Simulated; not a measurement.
# Charge state −1 of V_K in KTaO3 (Pm-3m)

Wanted: the geometry of V_K at charge −1 in KTaO3 (Pm-3m), and the states that it brings. We take a cell of 40 host atoms with 1 K taken out.

Program: an electronic-structure code. Level of theory: plane-wave PAW DFT, LDA; relaxation and single points of a defect supercell at fixed charge in a uniform background. Results are calculated unless marked as measured.

## 1. The starting structure

The cell holds 39 atoms: 8 Ta, 24 O and 7 K. Its edges and angles: a = 7.904 Å, b = 7.904 Å, c = 7.904 Å, α = 90.0°, β = 90.0°, γ = 90.0°. It derives from KTaO3 (space group Pm-3m). Nearest the centre at fractional (0.250, 0.250, 0.250): O2 at 2.79 Å, O3 at 2.79 Å, O4 at 2.79 Å, O22 at 2.79 Å, O23 at 2.79 Å, O7 at 2.79 Å, O33 at 2.79 Å, O9 at 2.79 Å. The cell carries charge −1.

As a file:

```xyz
39
Lattice="7.9040 0.0000 0.0000 0.0000 7.9040 0.0000 0.0000 0.0000 7.9040" Properties=species:S:1:pos:R:3 pbc="T T T"
Ta    0.0000    0.0000    0.0000
O     0.0000    1.9760    0.0000
O     0.0000    0.0000    1.9760
O     1.9760    0.0000    0.0000
K     1.9760    1.9760    5.9280
Ta    0.0000    0.0000    3.9520
O     0.0000    1.9760    3.9520
O     0.0000    0.0000    5.9280
O     1.9760    0.0000    3.9520
K     1.9760    5.9280    1.9760
Ta    0.0000    3.9520    0.0000
O     0.0000    5.9280    0.0000
O     0.0000    3.9520    1.9760
O     1.9760    3.9520    0.0000
K     1.9760    5.9280    5.9280
Ta    0.0000    3.9520    3.9520
O     0.0000    5.9280    3.9520
O     0.0000    3.9520    5.9280
O     1.9760    3.9520    3.9520
K     5.9280    1.9760    1.9760
Ta    3.9520    0.0000    0.0000
O     3.9520    1.9760    0.0000
O     3.9520    0.0000    1.9760
O     5.9280    0.0000    0.0000
K     5.9280    1.9760    5.9280
Ta    3.9520    0.0000    3.9520
O     3.9520    1.9760    3.9520
O     3.9520    0.0000    5.9280
O     5.9280    0.0000    3.9520
K     5.9280    5.9280    1.9760
Ta    3.9520    3.9520    0.0000
O     3.9520    5.9280    0.0000
O     3.9520    3.9520    1.9760
O     5.9280    3.9520    0.0000
K     5.9280    5.9280    5.9280
Ta    3.9520    3.9520    3.9520
O     3.9520    5.9280    3.9520
O     3.9520    3.9520    5.9280
O     5.9280    3.9520    3.9520
```

Screening for the image-charge correction: ε∞ = 5.45, ε0 = 231.95, computed on the host (DFPT, LDA).

The cell's shortest repeat is 7.9 Å.

## 2. Geometry, LDA

The atoms start from small random displacements, which break the site symmetry. Forces are taken at one point at (¼, ¼, ¼). The cell holds 1 electron more than the neutral one, with a uniform background that keeps it neutral on the whole.

File qm1.relax/input.yaml:

```yaml
crystal:
  lattice:
    - [3.95197806, 0.0, 0.0]
    - [0.0, 3.95197806, 0.0]
    - [0.0, 0.0, 3.95197806]
  atoms:
    - { symbol: K, position: [0.5, 0.5, 0.5] }
    - { symbol: Ta, position: [0.0, 0.0, 0.0] }
    - { symbol: O, position: [0.0, 0.5, 0.0] }
    - { symbol: O, position: [0.0, 0.0, 0.5] }
    - { symbol: O, position: [0.5, 0.0, 0.0] }
  supercell: [2, 2, 2]
  defects: [{ vacancy: 0 }]
total_charge: -1
basis:
  ecutwfc: 420
  xc_grid: 2
hamiltonian:
  xc: lda
kpoints:
  mp_grid: { grid: [1, 1, 1], shift: [0.25, 0.25, 0.25] }
scf:
  occupations: { method: fixed }
  max_iter: 60
output:
  forces: true
  charged_corrections: { epsilon: 5.45, static_epsilon: 231.95 }
relax:
  f_tol: 0.03
  max_steps: 80
  random_displacement: { seed: 7161 }
checkpoint:
  write: "../qm1.relax.run"
  compress: false
  write_wavefunctions: true
  write_every: 100000
```

Run with:

```bash
> dft run input.yaml --threads 2 --pin off --max-ram 3768MiB --backend cpu --events-out ev --progress --plain --runs-dir out
```

Numbers of over 12 decimals in the logs are rounded to 6 here.

The program printed:

```text
[... repeated set-up lines and file paths are left out, and long positions are rounded to six places ...]
Engine: dft, aarch64-unknown-linux-gnu
Pseudopotentials: kind: paw
Pseudopotential: Ta, paw, valence charge 13, recommended cutoff 420 eV (normal), Ta.paw
Pseudopotential: O, paw, valence charge 6, recommended cutoff 420 eV (normal), O.paw
Pseudopotential: K, paw, valence charge 9, recommended cutoff 420 eV (normal), K.paw
Functional definition: SPW92
  exchange = slater_x
  correlation = pw_c
Crystal: 39 atoms, lattice volume = 493.780 Å³
Basis set: ecut = 420 eV, 9771 PW (Γ), exchange–correlation on 108×108×108 points (8 copies of the dense FFT grid, shifted against one another)
Bands: 195, of which v1, the nominal top of the filled ones, is band 156 counted from 1 (155 counted from 0)
Symmetry: 1 space group operations
k-points: 1
Non-local potential: Ta, projectors of the file, l = 0: 3, l = 1: 2, l = 2: 2, l = 3: 1
Non-local potential: O, projectors of the file, l = 0: 2, l = 1: 2, l = 2: 1
Non-local potential: K, projectors of the file, l = 0: 3, l = 1: 2, l = 2: 2
PAW form: soft (Blöchl's): semilocal exchange-correlation on the pseudo side does not see the compensation charge
PAW frozen core: Ta, regenerated for the run's functional, and the local potential with it (the file was generated under x = pbe(κ = 0.804, μ = 0.219515), c = pbe(β = 0.066725))
PAW frozen core: O, regenerated for the run's functional, and the local potential with it (the file was generated under x = pbe(κ = 0.804, μ = 0.219515), c = pbe(β = 0.066725))
PAW frozen core: K, regenerated for the run's functional, and the local potential with it (the file was generated under x = pbe(κ = 0.804, μ = 0.219515), c = pbe(β = 0.066725))
PAW one-centre angular grid: Ta, 590 points (default); XC on 64 Gauss nodes
PAW one-centre angular grid: O, 110 points (default); XC on 64 Gauss nodes
PAW one-centre angular grid: K, 110 points (default); XC on 64 Gauss nodes
Initial density: superposition of atomic densities (neutral atoms scaled as one to the charged cell's electrons: chi_scale 0, normalization atom), corrected by the library's trained network
Initial wavefunctions: pseudopotential atomic-orbital guess
Functional: x = slater, c = lda
SCF iter   1: F=—  HF=-101298.389780 eV  |F-HF|=—  |Δ(HF+E_count)|=         —  Δρ=2.31e-2  dr2=2.28e0  ethr=1.77e-3  ⟨swp⟩=5.0  Hψ=632  notcnv=0  defer=35
preconditioner: auto → Resta (q_TF=auto, 2.527 Å⁻¹)  ε∞=4.9  [insulator: Δε(μ)=2.684 eV  Ē_g=12.881 eV  n_scr=146 (ndim 8)  ℏωp=25.6 eV  f_vac=0.040  ε∞_Penn≈4.9]
SCF iter   2: F=—  HF=-101297.858347 eV  |F-HF|=—  |Δ(HF+E_count)|=   5.31e-1  Δρ=7.15e-3  dr2=1.79e-1  ethr=7.31e-4  ⟨swp⟩=2.0  Hψ=284  notcnv=0  defer=35
SCF iter   3: F=—  HF=-101297.815381 eV  |F-HF|=—  |Δ(HF+E_count)|=   4.30e-2  Δρ=3.05e-3  dr2=3.86e-2  ethr=5.72e-5  ⟨swp⟩=2.0  Hψ=277  notcnv=0  defer=37
SCF iter   4: F=—  HF=-101297.804750 eV  |F-HF|=—  |Δ(HF+E_count)|=   1.06e-2  Δρ=6.97e-4  dr2=2.39e-3  ethr=1.24e-5  ⟨swp⟩=3.0  Hψ=289  notcnv=0  defer=37
SCF iter   5: F=—  HF=-101297.805798 eV  |F-HF|=—  |Δ(HF+E_count)|=   1.05e-3  Δρ=4.68e-4  dr2=1.02e-3  ethr=7.66e-7  ⟨swp⟩=2.0  Hψ=279  notcnv=0  defer=37
SCF iter   6: F=—  HF=-101297.805692 eV  |F-HF|=—  |Δ(HF+E_count)|=   1.06e-4  Δρ=7.49e-5  dr2=7.28e-5  ethr=3.27e-7  ⟨swp⟩=2.0  Hψ=278  notcnv=0  defer=37
SCF iter   7: F=-101297.805728 eV  HF=-101297.805729 eV  |F-HF|=8.79e-7  |Δ(HF+E_count)|=   3.67e-5  Δρ=5.51e-5  dr2=2.12e-5  ethr=7.21e-9  ⟨swp⟩=4.0  Hψ=573  notcnv=0
SCF 1 converged in 7 iterations: F = -101297.805728 eV  dr2 = 2.12e-5
  greatest PAW one-centre occupation: 1.000 electrons in one spin orbital (limit 2), on the Ta atom at site 15 (counted from 0), in its partial waves of l = 0
relax step   1: F+E_penalty+E_count = -101297.80572772 eV  Δ(F+E_penalty+E_count) = +0.000e0 eV  max|allowed force component| = 2.731e0 eV/Å  Δτ_max = 0.0000 Å  (7 SCF iters, dr2 threshold 2.25e-5 eV, accepted)
[... the SCF cycles and remarks between the steps are left out from here to the last step ...]
relax step   2: F+E_penalty+E_count = -101298.68378329 eV  Δ(F+E_penalty+E_count) = -8.781e-1 eV  max|allowed force component| = 6.220e-1 eV/Å  Δτ_max = 0.1795 Å  (7 SCF iters, dr2 threshold 1.00e-4 eV, accepted)
relax step   3: F+E_penalty+E_count = -101299.01124664 eV  Δ(F+E_penalty+E_count) = -3.275e-1 eV  max|allowed force component| = 4.418e-2 eV/Å  Δτ_max = 0.1296 Å  (7 SCF iters, dr2 threshold 2.42e-5 eV, accepted)
SCF iter   1: F=—  HF=-101299.013100 eV  |F-HF|=—  |Δ(HF+E_count)|=         —  Δρ=1.03e-3  dr2=3.57e-3  ethr=2.50e-5  ⟨swp⟩=5.0  Hψ=380  notcnv=0  defer=36
SCF iter   2: F=—  HF=-101299.012198 eV  |F-HF|=—  |Δ(HF+E_count)|=   9.02e-4  Δρ=4.97e-4  dr2=7.99e-4  ethr=1.14e-6  ⟨swp⟩=2.0  Hψ=354  notcnv=0  defer=34
SCF iter   3: F=—  HF=-101299.011987 eV  |F-HF|=—  |Δ(HF+E_count)|=   2.12e-4  Δρ=1.78e-4  dr2=1.47e-4  ethr=2.56e-7  ⟨swp⟩=2.0  Hψ=307  notcnv=0  defer=33
SCF iter   4: F=—  HF=-101299.011957 eV  |F-HF|=—  |Δ(HF+E_count)|=   2.95e-5  Δρ=5.20e-5  dr2=1.06e-5  ethr=4.72e-8  ⟨swp⟩=2.0  Hψ=269  notcnv=0  defer=33
SCF iter   5: F=—  HF=-101299.012990 eV  |F-HF|=—  |Δ(HF+E_count)|=   1.03e-3  Δρ=1.41e-5  dr2=1.01e-6  ethr=3.39e-9  ⟨swp⟩=2.0  Hψ=274  notcnv=0  defer=33
SCF iter   6: F=—  HF=-101299.012990 eV  |F-HF|=—  |Δ(HF+E_count)|=   1.12e-7  Δρ=8.88e-6  dr2=3.61e-7  ethr=3.25e-10  ⟨swp⟩=2.0  Hψ=279  notcnv=0  defer=33
SCF iter   7: F=-101299.012990 eV  HF=-101299.012990 eV  |F-HF|=3.22e-9  |Δ(HF+E_count)|=   6.82e-8  Δρ=1.94e-6  dr2=1.82e-8  ethr=3.21e-11  ⟨swp⟩=3.0  Hψ=638  notcnv=0
SCF 4 converged in 7 iterations: F = -101299.012990 eV  dr2 = 1.82e-8
relax step   4: F+E_penalty+E_count = -101299.01299031 eV  Δ(F+E_penalty+E_count) = -1.744e-3 eV  max|allowed force component| = 1.037e-2 eV/Å  Δτ_max = 0.0140 Å  (7 SCF iters, accepted)
NSCF: frozen V_eff on 1 k-points
the band table was solved once a step of the walk had ended and its energy, with any forces and stress, was formed, with the checks that follow a solve (903 applications of the Hamiltonian). They found nothing against the state; [...]
SCF converged after 7 iterations
Free energy (F): -101299.012990 eV
Harris-Foulkes:  -101299.012990 eV  (|F-HF|=3.22e-9)
Internal energy: -101299.012990 eV  (E = F + TS)
E sigma→0 (E₀):  -101299.012990 eV
Fermi energy:    8.094522 eV
--- Per-component energies (eV) ---
  E_band       = -2113.464488
  E_kinetic    = 8905.301099
  E_local      = -18359.714296  (includes V_loc(G=0)·N_el)
  E_nonlocal   = 1469.240587
  E_hartree    = 6476.025922
  E_xc         = -4418.370971
  E_vxc        = -5031.406745  (∫ρ·V_xc dr)
  E_paw        = -73928.275444  (= ΣΔE_a)
  E_vpaw       = -2048.996451  (= ΣTr[D̂ρ^β])
  E_aug_tail   = 0.059945  (compensation charges beyond the density's cutoff)
  E_ewald      = -21449.479669
  E_core_change = 6.199838  (= ΣΔE_core)
  E_smearing   = -0.000000  (= −TS)
  E_closure    = -0.000000  (closes the sum)
  E_deformation_potential = -18.443385  (in the stress; not in F)
  Σ components = -101299.012990   (vs F -101299.012990, Δ=0.00e0)
--- Forces (eV/Å), atoms counted from 1 ---
  atom   1  Ta    -0.00320140     0.00959149     0.00161149
  atom   2  O      0.00250636    -0.00443597     0.00287944
  atom   3  O      0.00074793    -0.00392115    -0.00053568
  atom   4  O      0.00085495    -0.00049897    -0.00300958
  atom   5  K     -0.00004145    -0.00113009     0.00019519
  atom   6  Ta    -0.00610458     0.00679556    -0.00100610
  atom   7  O     -0.00184876    -0.00453674     0.00050143
  atom   8  O      0.00106559    -0.00159770    -0.00001828
  atom   9  O      0.00278693    -0.00032519    -0.00096252
  atom  10  K     -0.00030047     0.00036197     0.00047320
  atom  11  Ta    -0.00078167     0.00449773    -0.00317203
  atom  12  O      0.00124281    -0.00178797    -0.00050023
  atom  13  O     -0.00199433    -0.00263361     0.00743960
  atom  14  O      0.00204617    -0.00262076    -0.00114159
  atom  15  K     -0.00053347     0.00177431    -0.00014026
  atom  16  Ta    -0.00424586     0.01036417    -0.00317476
  atom  17  O      0.00044399    -0.00278807     0.00094105
  atom  18  O     -0.00033969    -0.00376848     0.00441567
  atom  19  O      0.00047181     0.00138200     0.00171249
  atom  20  K     -0.00068366    -0.00094641    -0.00107104
  atom  21  Ta    -0.00105408    -0.00144705    -0.00323879
  atom  22  O      0.00231364    -0.00025251     0.00182732
  atom  23  O      0.00180520     0.00179830    -0.00035293
  atom  24  O      0.00415805    -0.00161727     0.00135699
  atom  25  K     -0.00051273     0.00049687    -0.00073483
  atom  26  Ta    -0.00322443    -0.00386331    -0.00049004
  atom  27  O      0.00249539     0.00500353     0.00212897
  atom  28  O      0.00053761     0.00119107    -0.00325405
  atom  29  O      0.00378703    -0.00039330    -0.00044253
  atom  30  K     -0.00036273     0.00126549     0.00006793
  atom  31  Ta    -0.00089344     0.00156668    -0.00600303
  atom  32  O      0.00194719    -0.00131471     0.00293782
  atom  33  O      0.00082728    -0.00018223     0.00485751
  atom  34  O      0.00019542    -0.00293588     0.00079692
  atom  35  K     -0.00034857     0.00014345    -0.00112524
  atom  36  Ta    -0.00388667    -0.00382777    -0.00681849
  atom  37  O      0.00121727     0.00154964     0.00154417
  atom  38  O      0.00011852    -0.00043056    -0.00009219
  atom  39  O     -0.00121330    -0.00056486     0.00165526
  max |Σ_I F_I| component: 5.83e-5 eV/Å
--- Charged-cell corrections in eV (Makov–Payne, q = -1.000 e, ε = 231.950) ---
  F (periodic)     = -101299.012990  (uncorrected; the corrections below are reported, never added to it)
  E_corr1          = +0.011143  (monopole, q²α_M/2εL)
  F Makov-Payne    = -101299.001848  (F + E_corr1; no measured alignment; for a localised charge, not one spread in a band: unchecked)
  no potential alignment in this run, which stands beside a crystal: run the host's input off dft write-host-input, and read the two finished runs by dft place-levels (neither reads a slab, a wire or a sheet, whose cell leaves a vacuum)
--- Band table (eV) ---
  k-point 0: bands = ["-59.0176", "-59.0174", "-59.0168", "-59.0166", [... 187 left out ...] "16.9466", "16.9849", "16.9855", "17.4867"]
--- Relaxed structure (4 steps of the walk, 4 accepted, 0 SCFs on fresh bases) ---
  F+E_penalty+E_count = -101299.01299031 eV   max|allowed force component| = 1.037e-2 eV/Å
  atoms:
    - { symbol: Ta, position: [0.001040, 0.000786, 0.001157] }
    - { symbol: O, position: [-0.003840, 0.249169, -0.003756] }
    - { symbol: O, position: [-0.003842, -0.003596, 0.249338] }
    - { symbol: O, position: [0.249106, -0.003765, -0.003477] }
    - { symbol: K, position: [0.249427, 0.249306, 0.749574] }
    - { symbol: Ta, position: [0.000953, 0.000460, 0.498271] }
    - { symbol: O, position: [-0.003414, 0.249268, 0.502425] }
    - { symbol: O, position: [-0.000942, -0.000995, 0.749356] }
    - { symbol: O, position: [0.249330, -0.003633, 0.502363] }
    - { symbol: K, position: [0.249435, 0.749261, 0.249563] }
    - { symbol: Ta, position: [0.000830, 0.497909, 0.000947] }
    - { symbol: O, position: [-0.000980, 0.749195, -0.000668] }
    - { symbol: O, position: [-0.003453, 0.502127, 0.249405] }
    - { symbol: O, position: [0.249305, 0.502218, -0.003408] }
    - { symbol: K, position: [0.249442, 0.749227, 0.749571] }
    - { symbol: Ta, position: [0.000919, 0.497570, 0.498065] }
    - { symbol: O, position: [-0.000717, 0.749278, 0.499465] }
    - { symbol: O, position: [-0.000732, 0.499561, 0.749407] }
    - { symbol: O, position: [0.249574, 0.502291, 0.502486] }
    - { symbol: K, position: [0.749446, 0.249298, 0.249603] }
    - { symbol: Ta, position: [0.498126, 0.000800, 0.001125] }
    - { symbol: O, position: [0.502087, 0.249298, -0.003371] }
    - { symbol: O, position: [0.502131, -0.003695, 0.249531] }
    - { symbol: O, position: [0.749101, -0.000907, -0.000778] }
    - { symbol: K, position: [0.749421, 0.249256, 0.749588] }
    - { symbol: Ta, position: [0.498055, 0.000770, 0.498237] }
    - { symbol: O, position: [0.502381, 0.249410, 0.502486] }
    - { symbol: O, position: [0.499321, -0.000840, 0.749531] }
    - { symbol: O, position: [0.749310, -0.000824, 0.499634] }
    - { symbol: K, position: [0.749430, 0.749245, 0.249573] }
    - { symbol: Ta, position: [0.497950, 0.497920, 0.001080] }
    - { symbol: O, position: [0.499337, 0.749287, -0.000691] }
    - { symbol: O, position: [0.502403, 0.502351, 0.249643] }
    - { symbol: O, position: [0.749310, 0.499455, -0.000650] }
    - { symbol: K, position: [0.749425, 0.749274, 0.749600] }
    - { symbol: Ta, position: [0.497999, 0.497875, 0.498178] }
    - { symbol: O, position: [0.499594, 0.749381, 0.499732] }
    - { symbol: O, position: [0.499592, 0.499451, 0.749623] }
    - { symbol: O, position: [0.749557, 0.499456, 0.499622] }
```

Wall time 57 s (2 threads of Arm Neoverse N1, shared host); peak memory 0.81 GiB.

Relaxation path:

| step | energy less that of the first step (eV) | largest force component (eV/Å) |
| --- | --- | --- |
| 1 | 0.0000 | 2.7305 |
| 2 | -0.8781 | 0.6220 |
| 3 | -1.2055 | 0.0442 |
| 4 | -1.2073 | 0.0104 |

The atoms that moved most (Å, from the sites as typed, ahead of the random displacement, the mean shift of all atoms taken out):

| atom | dx | dy | dz | length |
| --- | --- | --- | --- | --- |
| O2 | -0.025 | -0.001 | -0.026 | 0.036 |
| O33 | 0.024 | 0.024 | 0.001 | 0.034 |
| O3 | -0.025 | -0.023 | -0.001 | 0.034 |
| O4 | -0.002 | -0.024 | -0.024 | 0.034 |
| O19 | 0.002 | 0.024 | 0.023 | 0.033 |
| O27 | 0.024 | 0.001 | 0.023 | 0.033 |
| O14 | -0.001 | 0.023 | -0.023 | 0.033 |
| O9 | 0.000 | -0.023 | 0.022 | 0.032 |

The relaxed structure:

```xyz
39
Lattice="7.9040 0.0000 0.0000 0.0000 7.9040 0.0000 0.0000 0.0000 7.9040" Properties=species:S:1:pos:R:3 pbc="T T T"
Ta    0.0082    0.0062    0.0091
O    -0.0304    1.9694   -0.0297
O    -0.0304   -0.0284    1.9708
O     1.9689   -0.0298   -0.0275
K     1.9715    1.9705    5.9246
Ta    0.0075    0.0036    3.9383
O    -0.0270    1.9702    3.9711
O    -0.0074   -0.0079    5.9229
O     1.9707   -0.0287    3.9707
K     1.9715    5.9221    1.9725
Ta    0.0066    3.9354    0.0075
O    -0.0077    5.9216   -0.0053
O    -0.0273    3.9688    1.9713
O     1.9705    3.9695   -0.0269
K     1.9716    5.9219    5.9246
Ta    0.0073    3.9328    3.9367
O    -0.0057    5.9223    3.9477
O    -0.0058    3.9485    5.9233
O     1.9726    3.9701    3.9716
K     5.9236    1.9704    1.9729
Ta    3.9372    0.0063    0.0089
O     3.9685    1.9704   -0.0266
O     3.9688   -0.0292    1.9723
O     5.9209   -0.0072   -0.0061
K     5.9234    1.9701    5.9247
Ta    3.9366    0.0061    3.9380
O     3.9708    1.9713    3.9716
O     3.9466   -0.0066    5.9243
O     5.9225   -0.0065    3.9491
K     5.9235    5.9220    1.9726
Ta    3.9358    3.9355    0.0085
O     3.9467    5.9223   -0.0055
O     3.9710    3.9706    1.9732
O     5.9225    3.9477   -0.0051
K     5.9234    5.9222    5.9248
Ta    3.9362    3.9352    3.9376
O     3.9488    5.9231    3.9499
O     3.9488    3.9476    5.9250
O     5.9245    3.9477    3.9490
```

The largest force component ends at 0.0104 eV/Å, within the tolerance of 0.03 eV/Å. The energy fell by 1.21 eV, counted from the randomly displaced start.

Neighbours of the ideal centre at the end:

```csv
atom,distance (Å)
O33,2.821
O19,2.821
O27,2.822
O22,2.825
O13,2.826
O14,2.826
O23,2.827
O7,2.827
O9,2.828
O4,2.835
O3,2.836
O2,2.837
```

[end of part 1 of 2]

[Logs are printed without paths, hosts, clocks, repeated set-up lines and the standing remarks that a program may print on its own settings, such as how far it seeks lower states.]

[Hosts, paths, dates, database ids (printed as entryN), source tags and the programs' standing remarks are cut or masked in the printed files.]

[A defect's name tells the site on which it was built; relaxed atoms can leave that site.]

[For some hosts the program warned that the k-mesh of the response run may be too coarse for force constants and the static dielectric constant; such warnings are not shown here.]
